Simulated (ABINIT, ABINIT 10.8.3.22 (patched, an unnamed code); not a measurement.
# NaHO (R3m): bands and cutoff in G0W0 with ABINIT

Wanted: a converged G0W0 gap of NaHO (R3m), or an estimate of the limit.

Main program and level: ABINIT 10.8.3.22 (patched build); LDA and many-body steps on it, plane waves.

## Step 1: Starting point

Symmetry: R3m, No. 160, trigonal system. Conventional cell: a = 3.811 Å, b = 3.811 Å, c = 7.622 Å, α = 90.00°, β = 90.00°, γ = 120.00°. Nearest to Na lie 3 H at 2.26 Å and 6 O at 2.44 to 2.65 Å. Nearest to H lie 1 O at 0.97 Å and 3 Na at 2.26 Å. Nearest to O lie 1 H at 0.97 Å and 6 Na at 2.44 to 2.65 Å. Farther neighbours and most contacts between anions are not listed.

The cell and positions are those that the Materials Project relaxed with its own functionals (PBE, PBE+U or r2SCAN), kept fixed.

## Step 2: Empty states on the mesh, 4×4×4 mesh, 63 bands

This step: ABINIT 10.8.3.22 (patched build); DFT, LDA, plane waves, norm-conserving pseudopotentials.

The sums over transitions need many empty states on a uniform mesh; this step solves for them.

The input, run.abi:

```
acell 3*1.0 Angstrom
rprim 
  1.905653384186 1.100229494321 2.540512334809
  -1.905653384186 1.100229494321 2.540512334809
  -0.000000000000 -2.200458988704 2.540512334782
ntypat 3
znucl 11 1 8
natom 3
typat 1 2 3
xred 
  0.014030000000 0.014030000000 0.014030000000
  0.613306000000 0.613306000000 0.613306000000
  0.485869000000 0.485869000000 0.485869000000
pp_dirpath "pseudos"
pseudos "Na.upf, H.upf, O.upf"
ecut 38
ngkpt 4 4 4
nshiftk 1
shiftk 0 0 0
kptopt 1
chksymbreak 0
iscf -2
irdden 1
istwfk *1
nband 63
nbdbuf 4
tolwfr 1e-09
nstep 60
prtvol 0
indata_prefix "in"
outdata_prefix "out"
tmpdata_prefix "tmp"
```

Command:

```bash
$ abinit run.abi > log
```

Numbers of over 12 decimals in the logs are rounded to 6 here.

Output:

```text
.Version 10.8.3.22 of ABINIT. v10.8.2 released Aug 2026.

 Symmetries : space group R3 m (#160); Bravais hR (rhombohedral)
[... echo of the input left out ...]
== DATASET  1 ==================================================================
-   mpi_nproc: 1, omp_nthreads: -1 (-1 if OMP is not activated)

--- !DatasetInfo
iteration_state: {dtset: 1, }
dimensions: {natom: 3, nkpt: 13, mband: 63, nsppol: 1, nspinor: 1, nspden: 1, mpw: 2428, }
cutoff_energies: {ecut:  38.0, pawecutdg:  -1.0, }
[...]
2.02891    2.06750    2.12065    2.12491    2.12491    2.15888    2.15888    2.17199
   2.17199    2.20666    2.22491    2.28781    2.31586    2.37171    2.37171    2.54843
   2.61626    2.61626    2.67791    2.67791    2.71611    2.71611    2.78936
 prteigrs : prtvol=0 or 1, do not print more k-points.

== END DATASET(S) ==============================================================
================================================================================

 -outvars: echo values of variables after computation  --------
            nband          63
             nkpt          13
          spgroup         160
 [... the other variables as echoed above ...]

 Calculation completed.
```

Run time: 60 s. Hardware: 1 MPI rank of Arm Neoverse N1, shared host; peak memory 0.09 GiB.

Numbers from this step:

- gap: 3.075 eV
- k of the valence top: 0, 0, 0
- k of the conduction bottom: 0, 0, 0
- least direct gap: 3.075 eV
- k points computed: 13
- lowest point of the top converged band, above the valence top: 72.7023 eV

On this mesh the gap is 3.075 eV.

The density comes from a self-consistent run that is not shown.

## Step 3: Screening, 4×4×4 mesh, 16 bands, screening to 62.6 eV

The RPA dielectric matrix is built and inverted for each q.

This step: RPA screening on LDA, plane waves, norm-conserving pseudopotentials.

Edit run.abi of step 2 so:

```diff
@@ -21,10 +21,11 @@
 chksymbreak 0
-iscf -2
-irdden 1
 istwfk *1
-nband 63
-nbdbuf 4
-tolwfr 1e-09
-nstep 60
-prtvol 0
+occopt 1
+irdwfk 1
+optdriver 3
+nband 16
+ecuteps 2.3
+inclvkb 2
+awtr 1
+symchi 1
 indata_prefix "in"
```

Command:

```bash
$ abinit run.abi > log
```

Output:

```text
.Version 10.8.3.22 of ABINIT. v10.8.2 released Aug 2026.

 Symmetries : space group R3 m (#160); Bravais hR (rhombohedral)
[... echo of the input left out ...]
== DATASET  1 ==================================================================
-   mpi_nproc: 1, omp_nthreads: -1 (-1 if OMP is not activated)

--- !DatasetInfo
iteration_state: {dtset: 1, }
dimensions: {natom: 3, nkpt: 13, mband: 16, nsppol: 1, nspinor: 1, nspden: 1, mpw: 2428, }
cutoff_energies: {ecut:  38.0, pawecutdg:  -1.0, }
electrons: {nelect:   1.60000000E+01, charge:   0.00000000E+00, occopt:   1.00000000E+00, tsmear:   1.00000000E-02, }

 SCREENING: Calculation of the susceptibility and dielectric matrices

 Based on a program developped by R.W. Godby, V. Olevano, G. Onida, and L. Reining.
 Incorporated in ABINIT by V. Olevano, G.-M. Rignanese, and M. Torrent.
.Using double precision arithmetic ; gwpc =  8

[... cell and pseudopotentials left out ...]
--------------------------------------------------------------------------------

 ==== K-mesh for the wavefunctions ====
 Number of points in the irreducible wedge :    13
[... list of points left out ...]
 Together with  6 symmetry operations and time-reversal symmetry
 yields    64 points in the full Brillouin Zone.

 ==== Q-mesh for the screening function ====
 Number of points in the irreducible wedge :    13
[... list of points left out ...]
 Together with  6 symmetry operations and time-reversal symmetry
 yields    64 points in the full Brillouin Zone.

 setmesh: FFT mesh size selected  =    24x   24x   24
          total number of points  =        13824

 vcoul_init : cutoff-mode = AUXILIARY_FUNCTION
 q-points for optical limit:   1
     1)      0.000010    0.000020    0.000030

- screening: taking advantage of time-reversal symmetry
- Maximum band index for partially occupied states nbvw = 8
- Remaining bands to be divided among processors   nbcw = 8
- Number of bands treated by each node ~8

 Number of electrons calculated from density =   16.0000; Expected =   16.0000
 average of density, n =  0.074186
 r_s =    1.4764
 omega_plasma =   26.2735 [eV]

 calculating chi0 at frequencies [eV] :
  1    0.000000E+00    0.000000E+00
  2    0.000000E+00    2.627347E+01

--------------------------------------------------------------------------------
  q-point number  1        q = ( 0.000000, 0.000000, 0.000000) [r.l.u.]
--------------------------------------------------------------------------------
[... chi0 elements left out ...]
 For q-point:  0.000010 0.000020 0.000030
  dielectric constant =   2.3359
  dielectric constant without local fields =   2.4948

  Average fulfillment of the sum rule on Im[epsilon] for q-point    1 :     11.03  [%]
[... wings left out ...]
  q-point number  2        q = ( 0.250000, 0.000000, 0.000000) [r.l.u.]
--------------------------------------------------------------------------------
[... chi0 elements left out ...]
  Average fulfillment of the sum rule on Im[epsilon] for q-point    2 :     25.64  [%]

 [... 11 further q-points ...]
```

It took 14 s on 1 MPI rank; peak memory 0.14 GiB.

Numbers from this step:

```yaml
eps_infinity_with_local_fields_on_this_mesh_along_the_program_s_q_direction: 2.336
the_same_without_local_fields: 2.495
plasma_frequency: 26.27 eV
plane_waves_in_the_screening_matrix: 33
```

Local fields lower ε∞ by 6 %. On a Γ-centred mesh this coarse the value itself is usually too large, while a short band sum pulls it down.

## Step 4: 16 bands, 62.6 eV

The self-energy is evaluated for the states that the input lists, and the levels follow from it, in one-shot runs by the linearised quasiparticle equation.

This step: G0W0 on LDA, plane waves, norm-conserving pseudopotentials.

Edit run.abi of step 3 so:

```diff
@@ -24,8 +24,15 @@
 irdwfk 1
-optdriver 3
+optdriver 4
 nband 16
+gwcalctyp 0
+ecutsigx 38
+symsigma 1
+nkptgw 1
+kptgw 
+  0.0000000000 0.0000000000 0.0000000000
+bdgw 
+  7 11
 ecuteps 2.3
-inclvkb 2
-awtr 1
-symchi 1
+irdscr 1
+ppmodel 1
 indata_prefix "in"
```

Command:

```bash
$ abinit run.abi > log
```

Output:

```text
.Version 10.8.3.22 of ABINIT. v10.8.2 released Aug 2026.

 Symmetries : space group R3 m (#160); Bravais hR (rhombohedral)
[... echo of the input left out ...]
== DATASET  1 ==================================================================
-   mpi_nproc: 1, omp_nthreads: -1 (-1 if OMP is not activated)

--- !DatasetInfo
iteration_state: {dtset: 1, }
dimensions: {natom: 3, nkpt: 13, mband: 16, nsppol: 1, nspinor: 1, nspden: 1, mpw: 2428, }
cutoff_energies: {ecut:  38.0, pawecutdg:  -1.0, }
electrons: {nelect:   1.60000000E+01, charge:   0.00000000E+00, occopt:   1.00000000E+00, tsmear:   1.00000000E-02, }

 SIGMA: Calculation of the GW corrections

 Based on a program developped by R.W. Godby, V. Olevano, G. Onida, and L. Reining.
 Incorporated in ABINIT by V. Olevano, G.-M. Rignanese, and M. Torrent.
.Using double precision arithmetic ; gwpc =  8

[... cell and pseudopotentials left out ...]
--------------------------------------------------------------------------------

 ==== K-mesh for the wavefunctions ====
 Number of points in the irreducible wedge :    13
[... list of points left out ...]
 Together with  6 symmetry operations and time-reversal symmetry
 yields    64 points in the full Brillouin Zone.

 ==== Q-mesh for screening function ====
 Number of points in the irreducible wedge :    13
[... list of points left out ...]
 Together with  6 symmetry operations and time-reversal symmetry
 yields    64 points in the full Brillouin Zone.

 vcoul_init : cutoff-mode = AUXILIARY_FUNCTION
 q-points for optical limit:   1
     1)      0.000010    0.000020    0.000030
 setmesh: FFT mesh size selected  =    36x   36x   36
          total number of points  =        46656

 Number of electrons calculated from density =   16.0000; Expected =   16.0000
 average of density, n =  0.074186
 r_s =    1.4764
 omega_plasma =   26.2735 [eV]

 === KS Band Gaps ===
  >>>> For spin  1
   Minimum direct gap =   3.0749 [eV], located at k-point      :   0.0000  0.0000  0.0000
   Fundamental gap    =   3.0749 [eV], Top of valence bands at :   0.0000  0.0000  0.0000
                                       Bottom of conduction at :   0.0000  0.0000  0.0000
 SIGMA fundamental parameters:
 PLASMON POLE MODEL  1
 number of plane-waves for SigmaX                 2413
 number of plane-waves for SigmaC and W             33
 number of plane-waves for wavefunctions          2413
 number of bands                                    16
 number of independent spin polarizations            1
 number of spinorial components                      1
 number of k-points in IBZ                          13
 number of q-points in IBZ                          13
 number of symmetry operations                       6
 number of k-points in BZ                           64
 number of q-points in BZ                           64
 number of frequencies for dSigma/dE                 9
 frequency step for dSigma/dE [eV]                0.25
 number of omega for Sigma on real axis              0
 max omega for Sigma on real axis  [eV]           0.00
 zcut for avoiding poles [eV]                     0.10

 EPSILON^-1 parameters (SCR file):
 dimension of the eps^-1 matrix on file             33
 dimension of the eps^-1 matrix used                33
 number of plane-waves for wavefunctions          2413
 number of bands                                    16
 number of q-points in IBZ                          13
 number of frequencies                               2
 number of real frequencies                          1
 number of imag frequencies                          1

 matrix elements of self-energy operator (all in [eV])

 Perturbative Calculation

--- !SelfEnergy_ee
iteration_state: {dtset: 1, }
kpoint     : [   0.000,    0.000,    0.000, ]
spin       : 1
KS_gap     :    3.075
QP_gap     :    6.246
Delta_QP_KS:    3.171
data: !SigmaeeData |
     Band     E0 <VxcDFT>   SigX SigC(E0)      Z dSigC/dE  Sig(E)    E-E0       E
        7  -0.702 -18.927 -24.865   4.362   0.787  -0.270 -20.168  -1.241  -1.943
        8  -0.702 -18.927 -24.865   4.362   0.787  -0.270 -20.168  -1.241  -1.943
        9   2.373 -10.279  -5.721  -2.329   0.866  -0.155  -8.349   1.931   4.303
       10  12.151  -7.750  -2.331  -2.465   0.869  -0.150  -5.182   2.569  14.720
       11  12.151  -7.750  -2.331  -2.465   0.869  -0.150  -5.182   2.569  14.720

== END DATASET(S) ==============================================================
================================================================================

 -outvars: echo values of variables after computation  --------
           etotal      0.0000000000E+00
            nband          16
             nkpt          13
          spgroup         160
 [... the other variables as echoed above ...]

 Calculation completed.
```

Run time: 4 s. Hardware: 1 MPI rank; peak memory 0.15 GiB.

Numbers from this step:

```
G0W0 gap on the points computed              : 6.246 eV
starting gap on the mesh                     : 3.075 eV
k of the valence top                         : 0, 0, 0
k of the conduction bottom                   : 0, 0, 0
Z at the valence top                         : 0.787
Z at the conduction bottom                   : 0.866
least direct G0W0 gap on the computed points : 6.246 eV
```

The gap on the mesh goes from 3.07 eV to 6.25 eV, a correction of +3.17 eV.

## Step 5: Screening, 4×4×4 mesh, 29 bands, screening to 114.3 eV

This step: RPA screening on LDA, plane waves, norm-conserving pseudopotentials.

Edit run.abi of step 4 so:

```diff
@@ -24,15 +24,8 @@
 irdwfk 1
-optdriver 4
-nband 16
-gwcalctyp 0
-ecutsigx 38
-symsigma 1
-nkptgw 1
-kptgw 
-  0.0000000000 0.0000000000 0.0000000000
-bdgw 
-  7 11
-ecuteps 2.3
-irdscr 1
-ppmodel 1
+optdriver 3
+nband 29
+ecuteps 4.2
+inclvkb 2
+awtr 1
+symchi 1
 indata_prefix "in"
```

Command:

```bash
$ abinit run.abi > log
```

Output:

```text
.Version 10.8.3.22 of ABINIT. v10.8.2 released Aug 2026.

 Symmetries : space group R3 m (#160); Bravais hR (rhombohedral)
[... echo of the input left out ...]
== DATASET  1 ==================================================================
-   mpi_nproc: 1, omp_nthreads: -1 (-1 if OMP is not activated)

--- !DatasetInfo
iteration_state: {dtset: 1, }
dimensions: {natom: 3, nkpt: 13, mband: 29, nsppol: 1, nspinor: 1, nspden: 1, mpw: 2428, }
cutoff_energies: {ecut:  38.0, pawecutdg:  -1.0, }
electrons: {nelect:   1.60000000E+01, charge:   0.00000000E+00, occopt:   1.00000000E+00, tsmear:   1.00000000E-02, }

 SCREENING: Calculation of the susceptibility and dielectric matrices

 Based on a program developped by R.W. Godby, V. Olevano, G. Onida, and L. Reining.
 Incorporated in ABINIT by V. Olevano, G.-M. Rignanese, and M. Torrent.
.Using double precision arithmetic ; gwpc =  8

[... cell and pseudopotentials left out ...]
--------------------------------------------------------------------------------

 ==== K-mesh for the wavefunctions ====
 Number of points in the irreducible wedge :    13
[... list of points left out ...]
 Together with  6 symmetry operations and time-reversal symmetry
 yields    64 points in the full Brillouin Zone.

 ==== Q-mesh for the screening function ====
 Number of points in the irreducible wedge :    13
[... list of points left out ...]
 Together with  6 symmetry operations and time-reversal symmetry
 yields    64 points in the full Brillouin Zone.

 setmesh: FFT mesh size selected  =    24x   24x   24
          total number of points  =        13824

 vcoul_init : cutoff-mode = AUXILIARY_FUNCTION
 q-points for optical limit:   1
     1)      0.000010    0.000020    0.000030

- screening: taking advantage of time-reversal symmetry
- Maximum band index for partially occupied states nbvw = 8
- Remaining bands to be divided among processors   nbcw = 21
- Number of bands treated by each node ~21

 Number of electrons calculated from density =   16.0000; Expected =   16.0000
 average of density, n =  0.074186
 r_s =    1.4764
 omega_plasma =   26.2735 [eV]

 calculating chi0 at frequencies [eV] :
  1    0.000000E+00    0.000000E+00
  2    0.000000E+00    2.627347E+01

--------------------------------------------------------------------------------
  q-point number  1        q = ( 0.000000, 0.000000, 0.000000) [r.l.u.]
--------------------------------------------------------------------------------
[... chi0 elements left out ...]
 For q-point:  0.000010 0.000020 0.000030
  dielectric constant =   2.3647
  dielectric constant without local fields =   2.5774

  Average fulfillment of the sum rule on Im[epsilon] for q-point    1 :     26.22  [%]
[... wings left out ...]
  q-point number  2        q = ( 0.250000, 0.000000, 0.000000) [r.l.u.]
--------------------------------------------------------------------------------
[... chi0 elements left out ...]
  Average fulfillment of the sum rule on Im[epsilon] for q-point    2 :     42.87  [%]

 [... 11 further q-points ...]
```

It took 32 s on 1 MPI rank; peak memory 0.16 GiB.

Numbers from this step:

```
ε∞ with local fields, on this mesh, along the program's q direction : 2.365
the same without local fields                                       : 2.577
plasma frequency                                                    : 26.27 eV
plane waves in the screening matrix                                 : 89
```

(Continued in part 2 of 2.)

[Paths, hosts, dates, memory and timing lines, banners, echoed tables and standing remarks are left out of the program output.]

[Logs are printed without paths, hosts, clocks, repeated set-up lines and the standing remarks that a program may print on its own settings, such as how far it seeks lower states.]

[Runs of the session that timed out or met a known fault of the program may be left out.]

[Hosts, paths, dates, database ids (printed as entryN), source tags and the programs' standing remarks are cut or masked in the printed files.]

[G0W0 gaps are taken among the corrected bands and points alone; a level outside them can change the order at an edge.]

[Where the unnamed code stands beside ABINIT at settings called matched, ABINIT's density can come from a denser mesh and the files from another edition; pairs whose starting gaps differed by over 0.03 eV were left out, so agreement reads better than it is.]
